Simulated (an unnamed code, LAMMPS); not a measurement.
# Which site? a vacancy of O in glassy 65SiO2-8Al2O3-28SrO (mol %) (115 atoms)

Aim: make a vacancy of O at several sites of glassy 65SiO2-8Al2O3-28SrO (mol %) (115 atoms), relax each, and compare their energies.

Method: Kohn-Sham DFT, LDA, PAW (set soft_2), plane waves, in the unnamed code.

## (1) Set-up

The cell holds 115 atoms: 26 Si, 6 Al, 11 Sr and 72 O. Its edges and angles: a = 11.766 Å, b = 11.766 Å, c = 11.766 Å, α = 90.0°, β = 90.0°, γ = 90.0°. 115 atoms (26 Si, 6 Al, 11 Sr, 72 O) placed at random at 2.97 g/cm³, melted at 4000 K for 10 ps at fixed volume with the Morse and Coulomb pair potential with partial charges (Pedone, Malavasi, Menziani, Cormack and Segre, J. Phys. Chem. B 110, 11780 (2006)). Quenched from 4000 K to 300 K at 20 K/ps and fixed volume, held 10 ps at zero pressure.

What the set-up can't give: The quench rate of 20 K/ps is orders of magnitude faster than experiment, which tends to freeze in extra defects. The starting topology of bonds comes from the classical model, and needn't be the one that DFT or experiment would give. The Brillouin zone is sampled at Γ only, in a cell whose shortest periodic width is 12 Å.

## (2) Single point at the start

A single point comes first, to see the forces before anything moves.

File input.yaml:

```yaml
crystal:
  lattice:
    - [11.76629, 0.0, 0.0]
    - [0.0, 11.76629, 0.0]
    - [0.0, 0.0, 11.76629]
  atoms:
    - { symbol: Si, position: [0.37651, 0.83976, 0.31842] }
    - { symbol: Si, position: [0.01188, 0.71958, 0.92316] }
    - { symbol: Si, position: [0.36412, 0.26615, 0.25908] }
    - { symbol: Si, position: [0.52111, 0.42807, 0.53276] }
    - { symbol: Si, position: [0.16045, 0.52939, 0.03234] }
    - { symbol: Si, position: [0.75528, 0.4067, 0.43722] }
    - { symbol: Si, position: [0.10434, 0.82244, 0.28888] }
    - { symbol: Si, position: [0.89893, 0.60576, 0.53047] }
    - { symbol: Si, position: [0.70936, 0.59684, 0.25909] }
    - { symbol: Si, position: [0.27876, 0.12718, 0.47485] }
    - { symbol: Si, position: [0.75875, 0.61961, 0.88107] }
    - { symbol: Si, position: [0.00996, 0.0632, 0.87135] }
    - { symbol: Si, position: [0.54858, 0.68073, 0.44964] }
    - { symbol: Si, position: [0.27562, 0.968, 0.86022] }
    - { symbol: Si, position: [0.28043, 0.52728, 0.27692] }
    - { symbol: Si, position: [0.72013, 0.9479, 0.23095] }
    - { symbol: Si, position: [0.47876, 0.57635, 0.12736] }
    - { symbol: Si, position: [0.07011, 0.95986, 0.52217] }
    - { symbol: Si, position: [0.6305, 0.74965, 0.70063] }
    - { symbol: Si, position: [0.28975, 0.34427, 0.59773] }
    - { symbol: Si, position: [0.16281, 0.79279, 0.70659] }
    - { symbol: Si, position: [0.95143, 0.60971, 0.26522] }
    - { symbol: Si, position: [0.01113, 0.3685, 0.17125] }
    - { symbol: Si, position: [0.50956, 0.3647, 0.97335] }
    - { symbol: Si, position: [0.67031, 0.8188, 0.0243] }
    - { symbol: Si, position: [0.67452, 0.17347, 0.72952] }
    - { symbol: Al, position: [0.77308, 0.9632, 0.83029] }
    - { symbol: Al, position: [0.40242, 0.19074, 0.7742] }
    - { symbol: Al, position: [0.16811, 0.5751, 0.53813] }
    - { symbol: Al, position: [0.41086, 0.82321, 0.04307] }
    - { symbol: Al, position: [0.66143, 0.42514, 0.76649] }
    - { symbol: Al, position: [0.9637, 0.93542, 0.09178] }
    - { symbol: Sr, position: [0.57166, 0.11806, 0.43758] }
    - { symbol: Sr, position: [0.80523, 0.91096, 0.5489] }
    - { symbol: Sr, position: [0.51676, 0.09639, 0.01952] }
    - { symbol: Sr, position: [0.18545, 0.08718, 0.14506] }
    - { symbol: Sr, position: [0.9549, 0.26211, 0.60709] }
    - { symbol: Sr, position: [0.9278, 0.13839, 0.32831] }
    - { symbol: Sr, position: [0.40525, 0.88395, 0.59199] }
    - { symbol: Sr, position: [0.83691, 0.29424, 0.94443] }
    - { symbol: Sr, position: [0.69315, 0.27945, 0.20551] }
    - { symbol: Sr, position: [0.19366, 0.28403, 0.90176] }
    - { symbol: Sr, position: [0.39218, 0.56855, 0.81133] }
    - { symbol: O, position: [0.84289, 0.31184, 0.41369] }
    - { symbol: O, position: [0.49754, 0.27585, 0.28467] }
    - { symbol: O, position: [0.8249, 0.6296, 0.19856] }
    - { symbol: O, position: [0.14335, 0.02155, 0.86605] }
    - { symbol: O, position: [0.35012, 0.06885, 0.83079] }
    - { symbol: O, position: [0.57064, 0.45499, 0.65971] }
    - { symbol: O, position: [0.99058, 0.06713, 0.01643] }
    - { symbol: O, position: [0.64747, 0.66369, 0.35926] }
    - { symbol: O, position: [0.07252, 0.62775, 0.00169] }
    - { symbol: O, position: [0.42741, 0.27258, 0.90962] }
    - { symbol: O, position: [0.77438, 0.48921, 0.87972] }
    - { symbol: O, position: [0.39944, 0.95544, 0.38485] }
    - { symbol: O, position: [0.73372, 0.29389, 0.75673] }
    - { symbol: O, position: [0.03119, 0.71682, 0.24994] }
    - { symbol: O, position: [0.91408, 0.99395, 0.80969] }
    - { symbol: O, position: [0.66257, 0.06051, 0.17858] }
    - { symbol: O, position: [0.86156, 0.9635, 0.19526] }
    - { symbol: O, position: [0.7004, 0.86279, 0.73343] }
    - { symbol: O, position: [0.23717, 0.80355, 0.31401] }
    - { symbol: O, position: [0.71805, 0.11478, 0.61695] }
    - { symbol: O, position: [0.3032, 0.2826, 0.72093] }
    - { symbol: O, position: [0.09496, 0.74184, 0.8092] }
    - { symbol: O, position: [0.46258, 0.4509, 0.06901] }
    - { symbol: O, position: [0.73084, 0.47286, 0.31977] }
    - { symbol: O, position: [0.75786, 0.89736, 0.96265] }
    - { symbol: O, position: [0.30718, 0.39131, 0.28185] }
    - { symbol: O, position: [0.02586, 0.56739, 0.55926] }
    - { symbol: O, position: [0.9818, 0.05504, 0.52177] }
    - { symbol: O, position: [0.0554, 0.87964, 0.40931] }
    - { symbol: O, position: [0.5456, 0.87082, 0.00715] }
    - { symbol: O, position: [0.07906, 0.40592, 0.05524] }
    - { symbol: O, position: [0.55554, 0.44513, 0.87593] }
    - { symbol: O, position: [0.0753, 0.26588, 0.22524] }
    - { symbol: O, position: [0.54313, 0.19443, 0.72981] }
    - { symbol: O, position: [0.08341, 0.87913, 0.62828] }
    [... 31 atom lines left out ...]
    - { symbol: O, position: [0.31338, 0.91096, 0.97432] }
    - { symbol: O, position: [0.23483, 0.49346, 0.93053] }
    - { symbol: O, position: [0.3739, 0.111, 0.57094] }
    - { symbol: O, position: [0.69031, 0.64224, 0.76196] }
    - { symbol: O, position: [0.71063, 0.95667, 0.36282] }
    - { symbol: O, position: [0.40431, 0.5837, 0.24051] }
kpoints:
  mp_grid: { grid: [1, 1, 1] }
hamiltonian:
  xc: lda
scf:
  occupations: { method: fixed }
output:
  forces: true
```

Started as:

```console
$ dft run input.yaml --threads 4 --pin off --max-ram 8192MiB --backend cpu --events-out ev --progress --plain --runs-dir out
```

Numbers of over 12 decimals in the logs are rounded to 6 here.

Log:

```text
Engine: dft, x86_64-unknown-linux-gnu
Pseudopotentials: kind: paw
Pseudopotential: Si, paw, valence charge 4, recommended cutoff 420 eV (normal), Si.paw
Pseudopotential: Al, paw, valence charge 3, recommended cutoff 420 eV (normal), Al.paw
Pseudopotential: Sr, paw, valence charge 10, recommended cutoff 420 eV (normal), Sr.paw
Pseudopotential: O, paw, valence charge 6, recommended cutoff 420 eV (normal), O.paw
Functional definition: SPW92
  exchange = slater_x
  correlation = pw_c
Crystal: 115 atoms, lattice volume = 1628.991 Å³
Basis set: ecut = 420 eV, 31799 PW (Γ)
Bands: 447, of which v1, the nominal top of the filled ones, is band 332 counted from 1 (331 counted from 0)
Symmetry: 1 space group operations
Space group: P1 (ITA 1), of the structure as read, at distance tolerance 1.2e-4 Å
k-points: 1
Non-local potential: Si, projectors of the file, l = 0: 2, l = 1: 2, l = 2: 2
Non-local potential: Al, projectors of the file, l = 0: 2, l = 1: 2, l = 2: 1
Non-local potential: Sr, projectors of the file, l = 0: 3, l = 1: 2, l = 2: 2
Non-local potential: O, projectors of the file, l = 0: 2, l = 1: 2, l = 2: 1
PAW form: soft (Blöchl's): semilocal exchange-correlation on the pseudo side does not see the compensation charge
PAW frozen core: Si, regenerated for the run's functional, and the local potential with it (the file was generated under x = pbe(κ = 0.804, μ = 0.219515), c = pbe(β = 0.066725))
PAW frozen core: Al, regenerated for the run's functional, and the local potential with it (the file was generated under x = pbe(κ = 0.804, μ = 0.219515), c = pbe(β = 0.066725))
PAW frozen core: Sr, regenerated for the run's functional, and the local potential with it (the file was generated under x = pbe(κ = 0.804, μ = 0.219515), c = pbe(β = 0.066725))
PAW frozen core: O, regenerated for the run's functional, and the local potential with it (the file was generated under x = pbe(κ = 0.804, μ = 0.219515), c = pbe(β = 0.066725))
PAW one-centre angular grid: Si, 110 points (default); XC on 64 Gauss nodes
PAW one-centre angular grid: Al, 110 points (default); XC on 64 Gauss nodes
PAW one-centre angular grid: Sr, 110 points (default); XC on 64 Gauss nodes
PAW one-centre angular grid: O, 110 points (default); XC on 64 Gauss nodes
Initial density: superposition of atomic densities (neutral atoms: chi_scale 0, normalization atom), corrected by the library's trained network
Initial wavefunctions: pseudopotential atomic-orbital guess
Functional: x = slater, c = lda
SCF iter   1: F=—  HF=-96912.529856 eV  |F-HF|=—  |Δ(HF+E_count)|=         —  Δρ=1.33e-2  dr2=2.68e0  ethr=1.77e-3  ⟨swp⟩=7.0  Hψ=1578  notcnv=0  defer=113
preconditioner: auto → Resta (q_TF=auto, 2.349 Å⁻¹)  ε∞=3.3  [insulator: Δε(μ)=2.700 eV  Ē_g=15.457 eV  n_scr=364 (ndim 8)  ℏωp=23.3 eV  f_vac=0.104  ε∞_Penn≈3.3]
SCF iter   2: F=—  HF=-96911.808278 eV  |F-HF|=—  |Δ(HF+E_count)|=   7.22e-1  Δρ=3.94e-3  dr2=1.02e-1  ethr=4.04e-4  ⟨swp⟩=2.0  Hψ=673  notcnv=0  defer=113
SCF iter   3: F=—  HF=-96911.782723 eV  |F-HF|=—  |Δ(HF+E_count)|=   2.56e-2  Δρ=1.69e-3  dr2=3.27e-2  ethr=1.53e-5  ⟨swp⟩=3.0  Hψ=594  notcnv=0  defer=101
automatic band count: iteration 3 solves 435 bands in place of 447: the levels show a gap, and the empty bands left out lie too high to hold charge; the band table lists the bands solved (type scf.n_extra_bands for more)
SCF iter   4: F=—  HF=-96911.777808 eV  |F-HF|=—  |Δ(HF+E_count)|=   4.91e-3  Δρ=1.16e-3  dr2=1.73e-2  ethr=4.92e-6  ⟨swp⟩=3.0  Hψ=595  notcnv=0  defer=101
SCF iter   5: F=—  HF=-96911.773365 eV  |F-HF|=—  |Δ(HF+E_count)|=   4.44e-3  Δρ=2.21e-4  dr2=9.06e-4  ethr=2.61e-6  ⟨swp⟩=2.0  Hψ=594  notcnv=0  defer=101
SCF iter   6: F=—  HF=-96911.773310 eV  |F-HF|=—  |Δ(HF+E_count)|=   5.43e-5  Δρ=9.39e-5  dr2=1.32e-4  ethr=1.36e-7  ⟨swp⟩=2.0  Hψ=656  notcnv=0  defer=101
SCF iter   7: F=—  HF=-96911.773301 eV  |F-HF|=—  |Δ(HF+E_count)|=   9.45e-6  Δρ=2.13e-5  dr2=8.85e-6  ethr=1.99e-8  ⟨swp⟩=2.0  Hψ=594  notcnv=0  defer=101
SCF iter   8: F=—  HF=-96911.773441 eV  |F-HF|=—  |Δ(HF+E_count)|=   1.40e-4  Δρ=8.95e-6  dr2=1.39e-6  ethr=1.33e-9  ⟨swp⟩=2.0  Hψ=686  notcnv=0  defer=101
SCF iter   9: F=—  HF=-96911.773441 eV  |F-HF|=—  |Δ(HF+E_count)|=   4.00e-7  Δρ=5.50e-6  dr2=4.31e-7  ethr=2.09e-10  ⟨swp⟩=2.0  Hψ=647  notcnv=0  defer=101
SCF iter  10: F=-96911.773441 eV  HF=-96911.773441 eV  |F-HF|=5.47e-9  |Δ(HF+E_count)|=   1.08e-8  Δρ=1.25e-6  dr2=3.44e-8  ethr=1.51e-11  ⟨swp⟩=3.0  Hψ=1399  notcnv=0
SCF 1 converged in 10 iterations: F = -96911.773441 eV  dr2 = 3.44e-8
  greatest PAW one-centre occupation: 0.987 electrons in one spin orbital (limit 2), on the Sr atom at site 40 (counted from 0), in its partial waves of l = 0
SCF converged after 10 iterations
Free energy (F): -96911.773441 eV
Harris-Foulkes:  -96911.773441 eV  (|F-HF|=5.47e-9)
Internal energy: -96911.773441 eV  (E = F + TS)
E sigma→0 (E₀):  -96911.773441 eV
Fermi energy:    4.216730 eV
--- Per-component energies (eV) ---
  E_band       = -3115.258032
  E_kinetic    = 16764.406883
  E_local      = -42996.349275  (includes V_loc(G=0)·N_el)
  E_nonlocal   = 6595.097066
  E_hartree    = 14889.675209
  E_xc         = -8810.609083
  E_vxc        = -9950.860498  (∫ρ·V_xc dr)
  E_paw        = -54532.318668  (= ΣΔE_a)
  E_vpaw       = -3307.091011  (= ΣTr[D̂ρ^β])
  E_aug_tail   = 0.187030  (compensation charges beyond the density's cutoff)
  E_ewald      = -28834.603338
  E_core_change = 12.740735  (= ΣΔE_core)
  E_smearing   = -0.000000  (= −TS)
  E_closure    = 0.000000  (closes the sum)
  Σ components = -96911.773441   (vs F -96911.773441, Δ=0.00e0)
--- Forces (eV/Å), atoms counted from 1 ---
  atom   1  Si    -1.69045371     1.04252892     0.38209865
  atom   2  Si    -1.35699209     0.78628549    -1.10644156
  atom   3  Si     0.64458201     1.58308183    -0.85540949
  atom   4  Si     3.75782860     3.35297058     1.28929673
  atom   5  Si    -1.70267802    -1.85772493     1.56045974
  atom   6  Si     1.71877424     4.04182084     1.13307922
  atom   7  Si     0.57863042     0.77266633     2.16148286
  atom   8  Si     0.43283672    -0.92397189    -1.81601540
  atom   9  Si    -1.29884565    -0.96941452     0.04092981
  atom  10  Si     0.87214167     3.05439797     1.64314488
  atom  11  Si     1.36183781     3.20981693    -0.26766881
  atom  12  Si     0.34765625     1.07085753     2.14048960
  atom  13  Si     0.93171721    -0.36132990    -0.64923814
  atom  14  Si    -4.59584782    -2.21625574    -0.54593389
[...]
atom 114  O      0.06617942     0.28716187     3.04289275
  atom 115  O     -0.77555189     0.14428015     1.75849969
  max |Σ_I F_I| component: 5.55e-5 eV/Å
```

Wall time 15 s (4 threads of Intel Xeon Platinum 8259CL at 2.50GHz (Skylake/Cascade Lake), shared host); peak memory 1.9 GiB.

The column dr2 measures how far the density is from self-consistency, as an energy; F and HF (Harris–Foulkes) agree once it is small.

The r.m.s. force at the start is 1.2 eV/Å.

[end of part 1 of 4]

[Logs are printed without paths, hosts, clocks, repeated set-up lines and the standing remarks that a program may print on its own settings, such as how far it seeks lower states.]

[Hosts, paths, dates, database ids (printed as entryN), source tags and the programs' standing remarks are cut or masked in the printed files.]
